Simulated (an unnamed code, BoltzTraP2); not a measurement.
# TlCl: band edges, effective masses and transport, part 2 of 4

How do electrons and holes move in TlCl? Find the band edges, their curvature and the transport coefficients against doping.

unnamed code; DFT LDA, scalar-relativistic, plane waves, PAW.

So far, gap on the ground-state mesh (eV): step 2 (a first look on a coarse mesh) 2.52; step 3 (relaxing cell and atoms, k-mesh 6×6×6, smearing width 0.02 eV) 2.07. The relaxed cell has a, b, c = 4.104, 11.592, 4.557 Å (conventional setting).

### 5. Tighter thresholds

The runs that follow take small differences, which need a base closer to rest than an ordinary relaxation gives.

input.yaml reads:

```yaml
crystal:
  lattice:
    - [2.0520065927, -5.7960698111, 0.0]
    - [2.0520065927, 5.7960698111, 0.0]
    - [0.0, 0.0, 4.5570318623]
  atoms:
    - { symbol: Tl, position: [0.391191436, 0.608808564, 0.75] }
    - { symbol: Tl, position: [0.608808564, 0.391191436, 0.25] }
    - { symbol: Cl, position: [0.8586751374, 0.1413248626, 0.25] }
    - { symbol: Cl, position: [0.1413248626, 0.8586751374, 0.75] }
kpoints:
  mp_grid: { grid: [8, 8, 6] }
hamiltonian:
  xc: lda
scf:
  occupations: { method: fixed }
output:
  forces: true
  stress: true
  eigenvalues: true
relax:
  adjacent_minimum: "off"
  f_tol: 0.001
  max_steps: 60
  cell: { stress_tol: 0.01 }
```

Command:

```sh
dft run input.yaml --threads 2 --pin off --max-ram 5120MiB --backend cpu --events-out ev --progress --plain --runs-dir out
```

Numbers of over 12 decimals in the logs are rounded to 6 here.

Log:

```text
[...]
Crystal: 4 atoms, lattice volume = 108.399 Å³
Basis set: ecut = 420 eV, 2107 PW (Γ)
Bands: 24, of which v1, the nominal top of the filled ones, is band 20 counted from 1 (19 counted from 0)
Symmetry: 8 space group operations
[...]
k-points: 84 of 384
[...]
--- Relaxed structure (5 steps of the walk, 4 accepted, 1 SCFs on fresh bases) ---
[...]
cell:  # Å, volume = 108.3657 Å³
    - [2.047189, -5.793206, 0.0]
    - [2.047189, 5.793206, 0.0]
    - [0.0, 0.0, 4.568621]
  atoms:
    - { symbol: Tl, position: [0.391223, 0.608777, 0.750000] }
    - { symbol: Tl, position: [0.608777, 0.391223, 0.25] }
    - { symbol: Cl, position: [0.858845, 0.141155, 0.25] }
    - { symbol: Cl, position: [0.141155, 0.858845, 0.750000] }
[key lines of the parts left out:]
SCF converged after 5 iterations
Free energy (F): -24384.898266 eV
Fermi energy:    5.538396 eV
P = ⅓ Tr σ = 0.0002 GPa (0.002 kbar)
```

The job ended after 15 s (2 threads of Intel Xeon Platinum 8559C (Emerald Rapids), shared host; peak memory 0.53 GiB; 30 s of CPU time).

Step by step:

| step | energy less that of the first step (eV) | largest force component (eV/Å) | pressure (GPa) | volume (Å³) |
| --- | --- | --- | --- | --- |
| 1 | 0.0000 | 0.0005 | 0.00 | 108.40 |
| 2 | 0.0000 | 0.0006 | 0.00 | 108.40 |
| 3 | 0.0000 | 0.0009 | 0.00 | 108.38 |
| 4 | 0.0000 | 0.0037 | 0.01 | 108.34 |
| 5 | 0.0000 | 0.0003 | 0.00 | 108.37 |
| 6* | 0.0000 | 0.0003 | 0.00 | 108.37 |

Relaxation steps marked * repeat the geometry before them on a plane-wave basis chosen anew for their cell, so energy and pressure can jump there. Relaxation step 4 was tried and not accepted.

Forces are held to the 8 operations that the run works with; a distortion that breaks them can't arise in this run.

| conventional cell, symmetrised | before | after | change |
| --- | --- | --- | --- |
| a (Å) | 4.104 | 4.094 | -0.2 % |
| b (Å) | 11.592 | 11.586 | -0.0 % |
| c (Å) | 4.557 | 4.569 | +0.3 % |
| volume (Å³/atom) | 27.10 | 27.09 | -0.0 % |

This step gave:

| Quantity | Value |
| --- | --- |
| free energy | -24384.8983 eV |
| pressure | 2.05e-4 GPa |
| volume per atom | 27.09 Å³ |
| gap on the ground-state mesh | 2.074 eV |
| direct gap on the ground-state mesh | 2.074 eV |

### 6. Bands over the whole zone

A mesh of 14×14×12 points at fixed density shows where the extrema lie and feeds the interpolation.

input.yaml reads:

```yaml
crystal:
  lattice:
    - [2.0471888316, -5.7932057041, 0.0]
    - [2.0471888316, 5.7932057041, 0.0]
    - [0.0, 0.0, 4.5686213873]
  atoms:
    - { symbol: Tl, position: [0.3912231973, 0.6087768027, 0.75] }
    - { symbol: Tl, position: [0.6087768027, 0.3912231973, 0.25] }
    - { symbol: Cl, position: [0.8588454495, 0.1411545505, 0.25] }
    - { symbol: Cl, position: [0.1411545505, 0.8588454495, 0.75] }
kpoints:
  mp_grid: { grid: [8, 8, 6] }
  band_path:
    path:
      - [[0.0, 0.0, 0.0], [-0.5, 0.5, 0.0], [-0.28121892, 0.71878108, 0.0]]
      - [[0.28121892, 0.28121892, 0.0], [0.0, 0.0, 0.0], [0.0, 0.0, 0.5], [0.28121892, 0.28121892, 0.5]]
      - [[-0.28121892, 0.71878108, 0.5], [-0.5, 0.5, 0.5], [-0.5, 0.5, 0.0]]
      - [[0.0, 0.0, 0.0], [0.0, 0.5, 0.0], [0.0, 0.5, 0.5], [0.0, 0.0, 0.5], [-0.5, 0.5, 0.5]]
    npoints: 8
hamiltonian:
  xc: lda
scf:
  occupations: { method: gaussian, width: 0.01 }
  n_extra_bands: 10
output:
  eigenvalues: true
  boltztrap: { nscf_kmesh: [14, 14, 12] }
checkpoint:
  read: start.run
  write: ck
  compress: false
  write_wavefunctions: false
  write_every: 100000
```

Log:

```text
[...]
Crystal: 4 atoms, lattice volume = 108.366 Å³
Basis set: ecut = 420 eV, 2091 PW (Γ)
Bands: 30, of which v1, the nominal top of the filled ones, is band 20 counted from 1 (19 counted from 0)
Symmetry: 8 space group operations
[...]
k-points: 84 of 384
[...]
SCF iter   1: F=—  HF=-24384.898266 eV  |F-HF|=—  |Δ(HF+E_count)|=         —  Δρ=6.31e-7  dr2=2.81e-10  ethr=3.51e-7  ⟨swp⟩=3.6  Hψ=18369  notcnv=0
eigensolver tolerance schedule: the retry pair's looser diagonalisation over-reported the residual by 499194.15 of it (diagonalisation noise at an unbounded share of the residual, at the tolerance the schedule requests for it); recorded, not acted on — ethr = c·dr2/N_el stays at c = 1.0e-1
[...]
SCF iter   2: F=—  HF=-24384.898266 eV  |F-HF|=—  |Δ(HF+E_count)|=   6.80e-8  Δρ=4.27e-7  dr2=1.77e-10  ethr=1.00e-12  ⟨swp⟩=5.8  Hψ=9718  notcnv=0
SCF iter   3: F=-24384.898266 eV  HF=-24384.898266 eV  |F-HF|=5.09e-11  |Δ(HF+E_count)|=  4.00e-11  Δρ=2.49e-7  dr2=5.25e-11  ethr=1.00e-12  ⟨swp⟩=1.0  Hψ=5384  notcnv=0
SCF 1 converged in 3 iterations: F = -24384.898266 eV  dr2 = 5.25e-11
[...]
NSCF: frozen V_eff on 92 k-points
[...]
SCF converged after 3 iterations
Free energy (F): -24384.898266 eV
[...]
Internal energy: -24384.898266 eV  (E = F + TS)
E sigma→0 (E₀):  -24384.898266 eV
Fermi energy:    6.575337 eV
[...]
--- Band table (eV; the first three rows and the last of 84) ---
  k-point 0: bands = [... 16 lower, 3.3233, 3.4129, 3.4801, 4.2207, 10.3097, 11.0749, 11.6109, 11.8359, ... 6 higher]
  k-point 1: bands = [... 16 lower, 3.4201, 3.5677, 3.8454, 4.3869, 9.9714, 10.4447, 11.2882, 11.8869, ... 6 higher]
  k-point 2: bands = [... 16 lower, 3.6383, 3.7396, 4.6362, 5.0330, 8.9252, 10.0907, 10.7866, 10.9051, ... 6 higher]
  k-point 83: bands = [... 16 lower, 3.8291, 3.8291, 5.3150, 5.3150, 7.9406, 7.9406, 11.2153, 11.2153, ... 6 higher]
```

The job ended after 13 s (2 threads; peak memory 0.82 GiB; 26 s of CPU time).

The electronic bands at the labelled points (eV, zero at the Fermi level of the run; v1 is the highest filled band, c1 the lowest empty one):

| point | v4 | v3 | v2 | v1 | c1 | c2 | c3 | c4 |
| --- | --- | --- | --- | --- | --- | --- | --- | --- |
| Γ | -3.25 | -3.16 | -3.10 | -2.35 | 3.73 | 4.50 | 5.04 | 5.26 |
| halfway | -3.30 | -3.26 | -2.93 | -2.14 | 3.14 | 4.18 | 4.81 | 5.34 |
| Y | -3.56 | -2.86 | -2.10 | -1.94 | 2.20 | 3.91 | 4.22 | 5.53 |
| halfway | -3.32 | -2.89 | -1.84 | -1.70 | 2.33 | 3.16 | 3.63 | 4.14 |
| C0 | -3.00 | -2.82 | -1.71 | -1.16 | 1.46 | 2.02 | 2.37 | 3.14 |
| jump to Σ0 | -3.00 | -2.82 | -1.71 | -1.16 | 1.46 | 2.02 | 2.37 | 3.14 |
| halfway | -2.93 | -2.87 | -2.07 | -1.98 | 1.64 | 3.34 | 3.38 | 4.59 |
| Γ | -3.25 | -3.16 | -3.10 | -2.35 | 3.73 | 4.50 | 5.04 | 5.26 |
| halfway | -3.05 | -2.92 | -2.34 | -1.89 | 2.79 | 3.97 | 4.44 | 4.49 |
| Z | -2.78 | -2.78 | -1.35 | -1.35 | 2.37 | 2.37 | 4.16 | 4.16 |
| halfway | -3.43 | -3.43 | -2.49 | -2.49 | 3.36 | 3.36 | 4.07 | 4.07 |
| A0 | -3.49 | -3.49 | -2.51 | -2.51 | 2.79 | 2.79 | 4.39 | 4.39 |
| jump to E0 | -3.49 | -3.49 | -2.51 | -2.51 | 2.79 | 2.79 | 4.39 | 4.39 |
| halfway | -2.81 | -2.81 | -1.62 | -1.62 | 1.81 | 1.81 | 4.41 | 4.41 |
| T | -2.75 | -2.75 | -1.26 | -1.26 | 1.36 | 1.36 | 4.64 | 4.64 |
| halfway | -2.92 | -2.77 | -1.84 | -1.39 | 1.53 | 2.26 | 5.01 | 5.19 |
| Y | -3.56 | -2.86 | -2.10 | -1.94 | 2.20 | 3.91 | 4.22 | 5.53 |
| jump to Γ | -3.25 | -3.16 | -3.10 | -2.35 | 3.73 | 4.50 | 5.04 | 5.26 |
| halfway | -2.99 | -2.98 | -2.24 | -1.98 | 2.04 | 3.45 | 3.71 | 4.42 |
| S | -3.09 | -2.92 | -1.65 | -1.27 | 1.49 | 1.96 | 2.40 | 2.99 |
| halfway | -3.31 | -3.11 | -2.53 | -2.10 | 2.58 | 2.64 | 3.11 | 3.68 |
| R | -4.08 | -4.08 | -2.53 | -2.53 | 3.24 | 3.24 | 4.03 | 4.03 |
| halfway | -3.33 | -3.33 | -2.26 | -2.26 | 3.15 | 3.15 | 4.04 | 4.04 |
| Z | -2.78 | -2.78 | -1.35 | -1.35 | 2.37 | 2.37 | 4.16 | 4.16 |
| halfway | -2.81 | -2.81 | -1.33 | -1.33 | 1.95 | 1.95 | 4.39 | 4.39 |
| T | -2.75 | -2.75 | -1.26 | -1.26 | 1.36 | 1.36 | 4.64 | 4.64 |

On this path the gap is direct, 1.92 eV, with the valence top between T and Y and the conduction bottom between T and Y.

### 7. Locating the extrema

An extremum need not lie on a mesh point. Small steps around each candidate give slope and curvature, and a Newton step moves towards the true extremum.

input.yaml, the sections that differ from step 6:

```yaml
kpoints:
  mp_grid: { grid: [8, 8, 6] }
output:
  eigenvalues: true
  eigenstates:
    kpoints:
      - [0.214285714, 0.214285714, 0.0]
      - [0.232956453, 0.232956453, 0.0]
      - [0.161450614, 0.267120815, 0.0]
      - [0.214285714, 0.214285714, 0.041666667]
      - [0.190127862, 0.264847978, 0.0]
      - [0.264847978, 0.190127862, 0.0]
      - [0.22748792, 0.22748792, 0.029462783]
      - [0.22748792, 0.22748792, -0.029462783]
      [... 68 more points cut here ...]
# crystal, hamiltonian, scf, checkpoint: as in step 6
```

Log:

```text
[...]
Crystal: 4 atoms, lattice volume = 108.366 Å³
Basis set: ecut = 420 eV, 2091 PW (Γ)
Bands: 30, of which v1, the nominal top of the filled ones, is band 20 counted from 1 (19 counted from 0)
Symmetry: 8 space group operations
[...]
k-points: 84 of 384
[...]
SCF iter   3: F=-24384.898266 eV  HF=-24384.898266 eV  |F-HF|=5.09e-11  |Δ(HF+E_count)|=  4.00e-11  Δρ=2.49e-7  dr2=5.25e-11  ethr=1.00e-12  ⟨swp⟩=1.0  Hψ=5384  notcnv=0
SCF 1 converged in 3 iterations: F = -24384.898266 eV  dr2 = 5.25e-11
[...]
SCF converged after 3 iterations
Free energy (F): -24384.898266 eV
[...]
Internal energy: -24384.898266 eV  (E = F + TS)
E sigma→0 (E₀):  -24384.898266 eV
Fermi energy:    6.575337 eV
[...]
--- Band table (eV; the first three rows and the last of 84) ---
  k-point 0: bands = [... 16 lower, 3.3233, 3.4129, 3.4801, 4.2207, 10.3097, 11.0749, 11.6109, 11.8359, ... 6 higher]
  k-point 1: bands = [... 16 lower, 3.4201, 3.5677, 3.8454, 4.3869, 9.9714, 10.4447, 11.2882, 11.8869, ... 6 higher]
  k-point 2: bands = [... 16 lower, 3.6383, 3.7396, 4.6362, 5.0330, 8.9252, 10.0907, 10.7866, 10.9051, ... 6 higher]
  k-point 83: bands = [... 16 lower, 3.8291, 3.8291, 5.3150, 5.3150, 7.9406, 7.9406, 11.2153, 11.2153, ... 6 higher]
```

Wall time 4.6 s (2 threads); peak memory 0.53 GiB.

### 8. Locating the extrema

input.yaml, the sections that differ from step 7:

```yaml
output:
  eigenvalues: true
  eigenstates:
    kpoints:
      - [-0.5, -0.5, 0.375231804]
      - [-0.493776421, -0.493776421, 0.375231804]
      - [-0.5176117, -0.4823883, 0.375231804]
      - [-0.5, -0.5, 0.389120693]
      - [-0.508052617, -0.483145912, 0.375231804]
      - [-0.483145912, -0.508052617, 0.375231804]
      - [-0.495599265, -0.495599265, 0.385052732]
      - [-0.495599265, -0.495599265, 0.365410877]
      [... 49 more points cut here ...]
# crystal, kpoints, hamiltonian, scf, checkpoint: as in step 7
```

Log:

```text
[...]
Crystal: 4 atoms, lattice volume = 108.366 Å³
Basis set: ecut = 420 eV, 2091 PW (Γ)
Bands: 30, of which v1, the nominal top of the filled ones, is band 20 counted from 1 (19 counted from 0)
Symmetry: 8 space group operations
[...]
k-points: 84 of 384
[...]
--- Band table (eV; the first three rows and the last of 84) ---
  k-point 0: bands = [... 16 lower, 3.3233, 3.4129, 3.4801, 4.2207, 10.3097, 11.0749, 11.6109, 11.8359, ... 6 higher]
  k-point 1: bands = [... 16 lower, 3.4201, 3.5677, 3.8454, 4.3869, 9.9714, 10.4447, 11.2882, 11.8869, ... 6 higher]
  k-point 2: bands = [... 16 lower, 3.6383, 3.7396, 4.6362, 5.0330, 8.9252, 10.0907, 10.7866, 10.9051, ... 6 higher]
  k-point 83: bands = [... 16 lower, 3.8291, 3.8291, 5.3150, 5.3150, 7.9406, 7.9406, 11.2153, 11.2153, ... 6 higher]
[key lines of the parts left out:]
SCF converged after 3 iterations
Free energy (F): -24384.898266 eV
Fermi energy:    6.575337 eV
```

Wall time 4.1 s (2 threads); peak memory 0.53 GiB.

### 9. Effective masses

Central differences along 13 directions give the curvature at each extremum. Two step lengths are used, which the caption names.

input.yaml, the sections that differ from step 8:

```yaml
output:
  eigenvalues: true
  eigenstates:
    kpoints:
      - [0.216043459, 0.216043459, 0.0]
      - [0.218650021, 0.218650021, 0.0]
      - [0.208667321, 0.223419598, 0.0]
      - [0.216043459, 0.216043459, 0.005816949]
      - [0.212670859, 0.223102294, 0.0]
      - [0.223102294, 0.212670859, 0.0]
      - [0.217886577, 0.217886577, 0.004113204]
      - [0.217886577, 0.217886577, -0.004113204]
      [... 204 more points cut here ...]
# crystal, kpoints, hamiltonian, scf, checkpoint: as in step 8
```

Log:

```text
[...]
Crystal: 4 atoms, lattice volume = 108.366 Å³
Basis set: ecut = 420 eV, 2091 PW (Γ)
Bands: 30, of which v1, the nominal top of the filled ones, is band 20 counted from 1 (19 counted from 0)
Symmetry: 8 space group operations
[...]
k-points: 84 of 384
[...]
SCF iter   3: F=-24384.898266 eV  HF=-24384.898266 eV  |F-HF|=5.09e-11  |Δ(HF+E_count)|=  4.00e-11  Δρ=2.49e-7  dr2=5.25e-11  ethr=1.00e-12  ⟨swp⟩=1.0  Hψ=5384  notcnv=0
SCF 1 converged in 3 iterations: F = -24384.898266 eV  dr2 = 5.25e-11
[...]
SCF converged after 3 iterations
Free energy (F): -24384.898266 eV
[...]
Internal energy: -24384.898266 eV  (E = F + TS)
E sigma→0 (E₀):  -24384.898266 eV
Fermi energy:    6.575337 eV
[...]
--- Band table (eV; the first three rows and the last of 84) ---
  k-point 0: bands = [... 16 lower, 3.3233, 3.4129, 3.4801, 4.2207, 10.3097, 11.0749, 11.6109, 11.8359, ... 6 higher]
  k-point 1: bands = [... 16 lower, 3.4201, 3.5677, 3.8454, 4.3869, 9.9714, 10.4447, 11.2882, 11.8869, ... 6 higher]
  k-point 2: bands = [... 16 lower, 3.6383, 3.7396, 4.6362, 5.0330, 8.9252, 10.0907, 10.7866, 10.9051, ... 6 higher]
  k-point 83: bands = [... 16 lower, 3.8291, 3.8291, 5.3150, 5.3150, 7.9406, 7.9406, 11.2153, 11.2153, ... 6 higher]
```

Elapsed: 8.3 s, on 2 threads; peak memory 0.61 GiB.

Numbers from this step:

```yaml
gap: 1.922 eV
least_direct_gap_at_the_extrema: 1.922 eV
```

Principal masses from central differences at 0.008 and 0.03 1/Å; none where several bands meet, where no mass tensor could be fitted or where the gap at the point is too small for a parabola. Band extrema:

| band | point | k1 | k2 | k3 | valleys in the zone | degeneracy | E - E_VBM (eV) | direct gap there (eV) | m1 (m_e) | m2 (m_e) | m3 (m_e) | DOS mass of one valley (m_e) | conductivity mass (m_e) | non-parabolicity (1/eV) |
| --- | --- | --- | --- | --- | --- | --- | --- | --- | --- | --- | --- | --- | --- | --- |
| conduction | Γ-SIGMA_0 0.77 | 0.216 | 0.216 | 0 | 2 | 1 | 1.936 | 2.372 | 0.267 | 0.309 | 0.321 | 0.298 | 0.297 | - |
| conduction | (-0.5,0.5,0.38) | -0.5 | -0.5 | 0.3795 | 2 | 1 | 1.922 | 1.922 | 0.186 | 0.308 | 0.312 | 0.261 | 0.253 | - |
| valence | (-0.5,0.5,0.38) | -0.5 | -0.5 | 0.3814 | 2 | 1 | 0 | 1.922 | 0.24 | 0.55 | 0.649 | 0.441 | 0.398 | - |
| valence | Γ-SIGMA_0 0.98 | 0.2763 | 0.2763 | 0 | 2 | 1 | -0.186 | 2.553 | 0.201 | 0.485 | 0.857 | 0.437 | 0.366 | - |

Cartesian directions of the cell. Directional masses, by row:

| band | point | branch from the edge | offset from the edge (eV) | m along 100 (m_e) | m along 010 (m_e) | m along 001 (m_e) | m along 110 (m_e) | m along 101 (m_e) | m along 011 (m_e) | m along 111 (m_e) |
| --- | --- | --- | --- | --- | --- | --- | --- | --- | --- | --- |
| conduction | Γ-SIGMA_0 0.77 | 1 | 0 | 0.267 | 0.309 | 0.321 | 0.287 | 0.292 | 0.315 | 0.297 |
| conduction | (-0.5,0.5,0.38) | 1 | 0 | 0.312 | 0.308 | 0.186 | 0.31 | 0.233 | 0.232 | 0.253 |
| valence | (-0.5,0.5,0.38) | 1 | 0 | 0.551 | 0.652 | 0.24 | 0.595 | 0.334 | 0.35 | 0.398 |
| valence | Γ-SIGMA_0 0.98 | 1 | 0 | 0.485 | 0.86 | 0.201 | 0.62 | 0.284 | 0.325 | 0.366 |

The refined gap is 1.922 eV, 152 meV under the value on the ground-state mesh, which misses an extremum. Spin–orbit coupling is left out, and with these heavy atoms it can move the edges and change the masses.

(Part 2 of 4 ends here.)

[Launcher and loader lines and one remark on files are left out of these logs.]

[Logs are printed without paths, hosts, clocks, repeated set-up lines and the standing remarks that a program may print on its own settings, such as how far it seeks lower states.]

[Hosts, paths, dates, database ids (printed as entryN), source tags and the programs' standing remarks are cut or masked in the printed files.]
